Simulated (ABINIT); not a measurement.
An input for ABINIT 10.8.3 (Li2HN (R3m)):

```
acell 3*1.0 Angstrom
rprim 
  1.801550854310 1.040125870694 3.032341226900
  -1.801550854310 1.040125870694 3.032341226900
  0.000000000000 -2.080251741389 3.032341226900
ntypat 3
znucl 3 1 7
natom 4
typat 1 1 2 3
xred 
  0.282210000000 0.282210000000 0.282210000000
  0.747246000000 0.747246000000 0.747246000000
  0.088517000000 0.088517000000 0.088517000000
  0.975026000000 0.975026000000 0.975026000000
pp_dirpath "pseudos"
pseudos "Li.upf, H.upf, N.upf"
ecut 36
ngkpt 4 4 4
nshiftk 1
shiftk 0 0 0
kptopt 1
chksymbreak 0
istwfk *1
occopt 1
irdwfk 1
optdriver 4
nband 25
gwcalctyp 28
ecutsigx 36
symsigma 0
nkptgw 13
kptgw 
  0.0000000000 0.0000000000 0.0000000000
  0.2500000000 0.0000000000 0.0000000000
  0.5000000000 0.0000000000 0.0000000000
  0.2500000000 0.2500000000 0.0000000000
  0.5000000000 0.2500000000 0.0000000000
  -0.2500000000 0.2500000000 0.0000000000
  0.5000000000 0.5000000000 0.0000000000
  0.2500000000 0.2500000000 0.2500000000
  0.5000000000 0.2500000000 0.2500000000
  -0.2500000000 0.2500000000 0.2500000000
  0.5000000000 0.5000000000 0.2500000000
  -0.2500000000 0.5000000000 0.2500000000
  0.5000000000 0.5000000000 0.5000000000
bdgw 
  1 13
  1 13
  1 13
  1 13
  1 13
  1 13
  1 13
  1 13
  1 13
  1 13
  1 13
  1 13
  1 13
ecuteps 3.2
irdscr 1
ppmodel 1
irdqps 1
indata_prefix "in"
outdata_prefix "out"
tmpdata_prefix "tmp"
```

```sh
OMP_NUM_THREADS=1 mpirun -n 4 abinit run.abi > log
```

**Question.** Estimate wall time and host memory on 4 MPI ranks of Arm Neoverse V1, shared host.

It took 34 s; on shared hardware allow 17 s to 68 s. Peak host memory was 1.1 GiB.

[Paths, hosts, dates, memory and timing lines, banners, echoed tables and standing remarks are left out of the program output.]

[Logs are printed without paths, hosts, clocks, repeated set-up lines and the standing remarks that a program may print on its own settings, such as how far it seeks lower states.]

[Runs of the session that timed out or met a known fault of the program may be left out.]

[Hosts, paths, dates, database ids (printed as entryN), source tags and the programs' standing remarks are cut or masked in the printed files.]

[G0W0 gaps are taken among the corrected bands and points alone; a level outside them can change the order at an edge.]

[Where the unnamed code stands beside ABINIT at settings called matched, ABINIT's density can come from a denser mesh and the files from another edition; pairs whose starting gaps differed by over 0.03 eV were left out, so agreement reads better than it is.]
